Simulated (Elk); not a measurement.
# Electronic structure of magnetic CrCl3

Aim: the bands and densities of states of CrCl3 in the lowest state of several starts.

Main program and level: Elk 11.2.3 (patched build); PBE; all-electron APW+lo, Dirac cores, scalar-relativistic bands.

### Step 1. The structure

It takes space group R-3 (No. 148, trigonal). The conventional cell has a = 5.996 Å, b = 5.996 Å, c = 17.885 Å, α = 90.00°, β = 90.00°, γ = 120.00°. Cr has 6 Cl at 2.35 Å nearest. Nearest to Cl lie 2 Cr at 2.35 Å. Farther neighbours and most contacts between anions are not listed.

The cell comes from a database of computed structures and need not be the stable phase.

### Step 2. Ground-state run

Bands and densities of states are read from a converged potential, so the magnetic state comes first.

This is the lowest of the starts that converged (ferro ++).

The last three numbers of an atom's line are a seed field in its sphere. It points against the wanted moment and shrinks by the factor reducebf each loop.

Input file elk.in:

```
tasks
  0
  33
  73

xctype
  20

reducebf
  0.6

epsengy
  1e-05

maxscl
  100

rgkmax
  7.0

nempty
  12

swidth
  0.003

lmaxi
  3

spinpol
  .true.

sppath
  './'

avec
  5.66550291477 3.27097963298 11.26604901093
  -5.66550291477 3.27097963298 11.26604901093
  0.00000000000 -6.54195926596 11.26604901093

atoms
  2
  'Cr.in'
  2
  0.3334694100 0.3334694100 0.3334694100   0.000000 0.000000 -0.225000
  0.6665305900 0.6665305900 0.6665305900   0.000000 0.000000 -0.225000
  'Cl.in'
  6
  0.7189922000 0.0743753200 0.4306540800   0.000000 0.000000 0.000000
  0.9256246800 0.5693459200 0.2810078000   0.000000 0.000000 0.000000
  0.0743753200 0.4306540800 0.7189922000   0.000000 0.000000 0.000000
  0.5693459200 0.2810078000 0.9256246800   0.000000 0.000000 0.000000
  0.2810078000 0.9256246800 0.5693459200   0.000000 0.000000 0.000000
  0.4306540800 0.7189922000 0.0743753200   0.000000 0.000000 0.000000

ngridk
  4 4 4

plot3d
  0 0 0
  1 0 0
  0 1 0
  0 0 1
  35 35 35
```

Command:

```sh
> OMP_NUM_THREADS=2 elk
```

Numbers of over 12 decimals in the logs are rounded to 6 here.

Output:

```text
┌─────────────────────────┐
│ Elk code version 11.2.3 │
└─────────────────────────┘

All units are atomic (Hartree, Bohr, etc.)

┌─────────────────────────────────────────────────┐
│ Ground-state run starting from atomic densities │
└─────────────────────────────────────────────────┘

Lattice vectors :
   5.665502915       3.270979633       11.26604901
  -5.665502915       3.270979633       11.26604901
   0.000000000      -6.541959266       11.26604901

Species : 1 (Cr)
 parameters loaded from : Cr.in
 name : chromium
 nuclear charge    :   -24.00000000
 electronic charge :    24.00000000
 atomic mass :    94783.09202
 muffin-tin radius :    2.291611510
 number of radial points in muffin-tin :    993
 inner part over the whole radius :   0.9993740016E-02
 number on inner part of muffin-tin    :    699
 approximate nuclear radius :   0.6987106690E-04
 number of mesh points to nuclear radius :    329
 atomic positions (lattice), magnetic fields (Cartesian) :
  1 :   0.33346941  0.33346941  0.33346941    0.00000000  0.00000000 -0.22500000
  2 :  -0.33346941 -0.33346941 -0.33346941    0.00000000  0.00000000 -0.22500000

Species : 2 (Cl)
 parameters loaded from : Cl.in
 name : chlorine
 nuclear charge    :   -17.00000000
 electronic charge :    17.00000000
 atomic mass :    64626.86550
 muffin-tin radius :    2.100643884
 number of radial points in muffin-tin :    793
 inner part over the whole radius :   0.9938128158E-02
 number on inner part of muffin-tin    :    554
 approximate nuclear radius :   0.6305718926E-04
 number of mesh points to nuclear radius :    253
 atomic positions (lattice), magnetic fields (Cartesian) :
  1 :  -0.28100780  0.07437532  0.43065408    0.00000000  0.00000000  0.00000000
  2 :  -0.07437532 -0.43065408  0.28100780    0.00000000  0.00000000  0.00000000
  3 :   0.07437532  0.43065408 -0.28100780    0.00000000  0.00000000  0.00000000
  4 :  -0.43065408  0.28100780 -0.07437532    0.00000000  0.00000000  0.00000000
  5 :   0.28100780 -0.07437532 -0.43065408    0.00000000  0.00000000  0.00000000
  6 :   0.43065408 -0.28100780  0.07437532    0.00000000  0.00000000  0.00000000

Total number of atoms per unit cell :    8
Total muffin-tin volume :    333.7872930
 ratio of muffin-tin to unit cell volume :   0.2664591300

Spin treatment :
 spin-polarised
 global magnetic field (Cartesian) :    0.000000000       0.000000000       0.000000000
 collinear magnetisation in z-direction

Number of Bravais lattice symmetries :   12
Number of crystal symmetries         :    6
Crystal has inversion symmetry
Real symmetric eigensolver will be used

k-point grid :      4     4     4
k-point offset :    0.000000000       0.000000000       0.000000000
k-point set is reduced with full crystal symmetry group
Total number of k-points :       14

Muffin-tin radius times maximum |G+k| :    7.000000000
 using average radius
Maximum |G+k| for APW functions       :    3.258260239
Maximum (1/2)|G+k|²                   :    5.308129892
Maximum |G| for potential and density :    12.00000000
Constant for pseudocharge density :    7
 order of it for each species :   14  14
 order of it for pair densities of each species (exact exchange by exxq0 0: 14) :   11   9
Radial integration step length :    1

G-vector grid sizes :     50    50    50
Number of G-vectors :    36529

Maximum angular momentum used for
 APW functions            :    8
 outer part of muffin-tin :    6
 inner part of muffin-tin :    3

Number of empty states         :     96
Total number of valence states :    264
Total number of core states    :     80

Third-order local-orbitals added for an l without core states : T
Total number of local-orbitals :     76

Exchange-correlation functional :     20     0     0
 Perdew-Burke-Ernzerhof, Phys. Rev. Lett. 77, 3865 (1996)
 gradient requirement :    1
 generalised gradient approximation (GGA)

Smearing type :    3
 Fermi-Dirac
Smearing width :   0.3000000000E-02
Effective electronic temperature (K) :    947.3250744

Mixing type :    3
 Broyden mixing, J. Phys. A: Math. Gen. 17, L317 (1984)

Kohn-Sham potential initialised from atomic data

┌──────────────────────────────┐
│ Self-consistent loop started │
└──────────────────────────────┘

┌─────────────────┐
│ Loop number : 1 │
└─────────────────┘

Energies :
 Fermi                       :     0.81195693165293E-01
 sum of occupied eigenvalues :     -2812.5190960124
 electron kinetic            :      4899.3514817044
 core electron kinetic       :      4595.6117433113
 Coulomb                     :     -9505.2666725989
 Coulomb potential           :     -7380.0716222936
 nuclear-nuclear             :     -633.33498166772
 electron-nuclear            :     -10378.729393627
 Hartree                     :      1506.7977026962
 Madelung                    :     -5815.2308614521
 xc potential                :     -331.58272102967
 xc effective B-field        :    -0.292554
 external B-field            :      0.000000
 exchange                    :     -259.72269308673
 correlation                 :     -6.134996
 electron entropic           :    -0.54928903333276E-03
 total energy                :     -4871.7734296279
 (external B-field energy excluded from total)

Density of states at Fermi energy :    10.90784039
 (states/Hartree/unit cell)

Estimated indirect band gap :   0.2064036036E-01
 from k-point 8 to k-point 3
Estimated direct band gap   :   0.2139449146E-01
 at k-point 3

Charges :
 core                        :    80.00000000
 valence                     :    70.00000000
 interstitial                :    13.40735260
 muffin-tins (core leakage)
  species : 1 (Cr)
   atom 1                    :    21.50801556     ( -0.2207883245E-06)
   atom 2                    :    21.50801556     ( -0.2207883245E-06)
  species : 2 (Cl)
   atom 1                    :    15.59610271     (  0.3180660152E-04)
   atom 2                    :    15.59610271     (  0.3180660152E-04)
   atom 3                    :    15.59610271     (  0.3180660152E-04)
   atom 4                    :    15.59610271     (  0.3180660152E-04)
   atom 5                    :    15.59610271     (  0.3180660152E-04)
   atom 6                    :    15.59610271     (  0.3180660152E-04)
 total in muffin-tins        :    136.5926474
 total calculated charge     :    150.0008042
 total charge                :    150.0000000
 error                       :   0.8041610665E-03

Moments :
 interstitial                :   0.8019002786
 muffin-tins
  species : 1 (Cr)
   atom 1                    :    2.464828730
   atom 2                    :    2.464828730
  species : 2 (Cl)
   atom 1                    :   0.3930515602E-01
   atom 2                    :   0.3930515602E-01
   atom 3                    :   0.3930515602E-01
   atom 4                    :   0.3930515602E-01
   atom 5                    :   0.3930515602E-01
   atom 6                    :   0.3930515602E-01
 total in muffin-tins        :    5.165488395
 total moment                :    5.967388674

[... earlier loops left out ...]

┌──────────────────┐
│ Loop number : 17 │
└──────────────────┘

Energies :
 Fermi                       :     0.90158995027956E-01
 sum of occupied eigenvalues :     -2801.3678416024
 electron kinetic            :      4909.2099455287
 core electron kinetic       :      4594.1229070303
 Coulomb                     :     -9513.4987556129
 Coulomb potential           :     -7365.1761281770
 nuclear-nuclear             :     -633.33498166772
 electron-nuclear            :     -10409.964179121
 Hartree                     :      1529.8004051753
 Madelung                    :     -5830.9106915244
 xc potential                :     -345.04719719682
 xc effective B-field        :    -0.354460
 external B-field            :      0.000000
 exchange                    :     -260.66209498003
 correlation                 :     -6.149436
 electron entropic           :    -0.15388383707369E-05
 total energy                :     -4871.1003421343
 (external B-field energy excluded from total)

Density of states at Fermi energy :   0.1348137992E-01
 (states/Hartree/unit cell)

Estimated indirect band gap :   0.6227317509E-01
 from k-point 3 to k-point 8
Estimated direct band gap   :   0.6377974969E-01
 at k-point 8

Charges :
 core                        :    80.00000000
 valence                     :    70.00000000
 interstitial                :    12.87576570
 muffin-tins (core leakage)
  species : 1 (Cr)
   atom 1                    :    22.37713728     ( -0.2207924386E-06)
   atom 2                    :    22.37713728     ( -0.2207924386E-06)
  species : 2 (Cl)
   atom 1                    :    15.39499329     (  0.3208783973E-04)
   atom 2                    :    15.39499329     (  0.3208783973E-04)
   atom 3                    :    15.39499329     (  0.3208783973E-04)
   atom 4                    :    15.39499329     (  0.3208783973E-04)
   atom 5                    :    15.39499329     (  0.3208783973E-04)
   atom 6                    :    15.39499329     (  0.3208783973E-04)
 total in muffin-tins        :    137.1242343
 total calculated charge     :    150.0013563
 total charge                :    150.0000000
 error                       :   0.1356324333E-02

Moments :
 interstitial                :   0.4590360806
 muffin-tins
  species : 1 (Cr)
   atom 1                    :    2.796189999
   atom 2                    :    2.796189999
  species : 2 (Cl)
   atom 1                    :  -0.8650767048E-02
   atom 2                    :  -0.8650767048E-02
   atom 3                    :  -0.8650767048E-02
   atom 4                    :  -0.8650767048E-02
   atom 5                    :  -0.8650767048E-02
   atom 6                    :  -0.8650767048E-02
 total in muffin-tins        :    5.540475395
 total moment                :    5.999511476

┌──────────────────────────────┐
│ Self-consistent loop stopped │
└──────────────────────────────┘

Wrote STATE.OUT
```

Elapsed: 16 min, on 2 threads of Arm Neoverse N1, shared host; peak memory 0.39 GiB; 31 min of CPU time.

Spin moment in the muffin-tin sphere by atom:

| atom | spin moment in the muffin-tin sphere (μB) |
| --- | --- |
| Cr1 | 2.80 |
| Cr2 | 2.80 |
| Cl3 | -0.01 |
| Cl4 | -0.01 |
| Cl5 | -0.01 |
| Cl6 | -0.01 |
| Cl7 | -0.01 |
| Cl8 | -0.01 |

Numbers from this step:

```
density of states at the Fermi level : 4.95e-4 states/eV/cell
moment between the spheres           : 0.4590 μB
magnetization                        : 6.000 μB
final state                          : ferromagnetic
```

### Step 3. Levels along a path and on the mesh

The potential is kept. Point names follow a standard table for this cell's lattice and can differ from other conventions. The density of states is interpolated from the levels on the mesh (so its value at the Fermi level can differ from the smeared one of the ground-state run), and the bands are solved anew along a path of special points.

Changes to elk.in since step 2:

```diff
@@ -1,5 +1,5 @@
 tasks
-  0
-  33
-  73
+  10
+  20
+  15
 
@@ -44,4 +44,4 @@
   2
-  0.3334694100 0.3334694100 0.3334694100   0.000000 0.000000 -0.225000
-  0.6665305900 0.6665305900 0.6665305900   0.000000 0.000000 -0.225000
+  0.3334694100 0.3334694100 0.3334694100   0.000000 0.000000 -0.000225
+  0.6665305900 0.6665305900 0.6665305900   0.000000 0.000000 -0.000225
   'Cl.in'
@@ -58,7 +58,14 @@
 
-plot3d
-  0 0 0
-  1 0 0
-  0 1 0
-  0 0 1
-  35 35 35
+wplot
+  300 60 1
+  -0.35000 0.25000
+
+plot1d
+  7 84
+  0.00000000 0.00000000 0.00000000
+  -0.50000000 -0.50000000 -0.50000000
+  -0.50000000 -0.22286470 -0.77713530
+  -0.22286470 0.22286470 -0.50000000
+  0.00000000 0.00000000 -0.50000000
+  0.00000000 0.00000000 0.00000000
+  0.00000000 0.36143235 -0.36143235
```

Command:

```sh
> OMP_NUM_THREADS=2 elk
```

Output:

```text
┌─────────────────────────────────┐
│ Elk code version 11.2.3 started │
└─────────────────────────────────┘

Info(readinput): the functional depends on the density's gradient
 muffin-tin radial points multiplied by    2.00000
 (not where nrmtscf is given)

┌───────────────────┐
│ Current task : 10 │
└───────────────────┘
Info(checkmt): changed muffin-tin radius of species 1 (Cr) from   2.4000 to   2.2916
Info(checkmt): changed muffin-tin radius of species 2 (Cl) from   2.2000 to   2.1006

Info(writedos):
 Total density of states written to TDOS.OUT

 Partial density of states written to PDOS_Sss_Aaaaa.OUT
 for all species and atoms

 Spin-quantisation axis :    0.000000000       0.000000000       1.000000000

 Eigenvalues of a random matrix symmetrised with the site
 symmetries in the Yₗₘ basis written to ELMIREP.OUT for all
 species and atoms. Degenerate eigenvalues correspond to
 irreducible representations of each site symmetry group

 Interstitial density of states written to IDOS.OUT

 Fermi energy is at zero in plots

 DOS units are states/Hartree/unit cell

┌───────────────────┐
│ Current task : 20 │
└───────────────────┘

Info(bandstr):
 Band structure plot written to BAND.OUT

 Fermi energy is at zero in plot

 Vertex location lines written to BANDLINES.OUT

┌───────────────────┐
│ Current task : 15 │
└───────────────────┘

Info(writelsj):
 muffin-tin L, S and J expectation values written to LSJ.OUT

┌──────────────────┐
│ Elk code stopped │
└──────────────────┘
```

Wall time 7 min (2 threads); peak memory 0.54 GiB; 13 min of CPU time.

Electronic bands along the path, in eV, zero at the Fermi level; # counts the bands kept:

| point | up #23 | up #24 | up #25 | up #26 | down #19 | down #20 | down #21 | down #22 |
| --- | --- | --- | --- | --- | --- | --- | --- | --- |
| Γ | -1.08 | -1.08 | 1.03 | 1.03 | 1.40 | 1.41 | 1.50 | 1.50 |
| 0.46 of the way | -1.06 | -1.06 | 0.96 | 0.97 | 1.40 | 1.41 | 1.49 | 1.56 |
| T | -1.05 | -1.04 | 0.91 | 0.92 | 1.42 | 1.43 | 1.49 | 1.62 |
| halfway | -0.96 | -0.95 | 0.91 | 0.97 | 1.33 | 1.41 | 1.57 | 1.66 |
| H2 | -0.96 | -0.94 | 0.91 | 0.95 | 1.25 | 1.27 | 1.50 | 1.57 |
| halfway | -1.00 | -0.94 | 0.88 | 1.04 | 1.23 | 1.27 | 1.48 | 1.56 |
| H0 | -0.96 | -0.94 | 0.91 | 0.95 | 1.25 | 1.26 | 1.50 | 1.57 |
| halfway | -1.03 | -0.92 | 0.92 | 1.01 | 1.21 | 1.24 | 1.53 | 1.57 |
| L | -1.05 | -0.82 | 0.94 | 1.03 | 1.18 | 1.24 | 1.57 | 1.66 |
| halfway | -1.09 | -0.94 | 0.96 | 1.04 | 1.29 | 1.36 | 1.51 | 1.68 |
| Γ | -1.08 | -1.08 | 1.03 | 1.03 | 1.40 | 1.41 | 1.50 | 1.50 |
| halfway | -1.04 | -0.97 | 0.96 | 1.02 | 1.29 | 1.31 | 1.52 | 1.61 |
| S0 | -1.00 | -0.94 | 0.88 | 1.05 | 1.23 | 1.27 | 1.48 | 1.56 |

The density of states has structure finer than the step of the table below, so its rows give means over 1 eV, whole bins alone (the curve runs from -9.52 to 6.75 eV). Peaks (eV: height): up -5.1: 9.57, -1.3: 12.0, -1.0: 12.9, 1.1: 14.7; down 1.3: 10.6, 1.6: 11.8, 1.8: 12.2, 2.4: 17.6; Cr1 d up -1.6: 2.49, -1.3: 4.07, -1.0: 4.42, 1.1: 4.58; Cr1 d down 1.3: 4.03, 1.6: 4.65, 1.8: 5.07, 2.4: 6.35; Cl3 p up -5.1: 0.806, -4.7: 0.750, -2.9: 0.898, -2.4: 0.871.

The density of states by energy, zero at the Fermi level; means over each step; values in states/eV/cell:

| energy (eV) | up | down | Cr1 d up | Cr1 d down | Cl3 p up | Cl3 p down |
| --- | --- | --- | --- | --- | --- | --- |
| -7 | 0 | 0 | 0 | 0 | 0 | 0 |
| -6 | 1.46 | 0.968 | 0.0386 | 0.00853 | 0.120 | 0.0860 |
| -5 | 6.03 | 4.50 | 0.462 | 0.118 | 0.502 | 0.416 |
| -4 | 3.80 | 4.70 | 0.344 | 0.269 | 0.333 | 0.460 |
| -3 | 4.94 | 5.08 | 0.280 | 0.103 | 0.501 | 0.563 |
| -2 | 2.68 | 2.75 | 0.436 | 0.0256 | 0.210 | 0.332 |
| -1 | 5.08 | 0 | 1.72 | 0 | 0.170 | 0 |
| 0 | 0 | 0 | 0 | 0 | 0 | 0 |
| 1 | 4.00 | 2.36 | 1.26 | 0.900 | 0.160 | 0.0227 |
| 2 | 0 | 7.41 | 0 | 2.84 | 0 | 0.132 |
| 3 | 0 | 0.237 | 0 | 0.0863 | 0 | 0.00633 |
| 4 | 0 | 0 | 0 | 0 | 0 | 0 |
| 5 | 0.00437 | 2.6e-4 | 0 | 0 | 2.8e-5 | 0 |
| 6 | 0.718 | 0.210 | 0.00157 | 6.6e-4 | 0.00753 | 0.00196 |

### Step 4. What came out

- state: ferromagnetic
- largest moment: 2.80 μB

In words: Right at the Fermi level (the table gives means over its steps) the density of states is 0 states/eV a cell for spin up and 0 for spin down: a gap in both channels. Within the window shown, the centres of the Cr1 d states of the two spins lie 2.5 eV apart, a rough measure of the splitting of the spins. The state is the lowest of the starts that converged. These are Kohn–Sham levels without spin–orbit coupling. With a GGA and lmaxo under 10 this build's totals carry angular errors that reach some ten meV an atom in oxides, so smaller differences are in doubt.

[Logs and program files are shortened in this print: banners, set-up blocks, solver, clock and traceback lines can be left out without a mark of their own.]

[Logs are printed without paths, hosts, clocks, repeated set-up lines and the standing remarks that a program may print on its own settings, such as how far it seeks lower states.]

[Hosts, paths, dates, database ids (printed as entryN), source tags and the programs' standing remarks are cut or masked in the printed files.]

[Where a cell is said to come from a database of computed structures, the database is the Materials Project.]
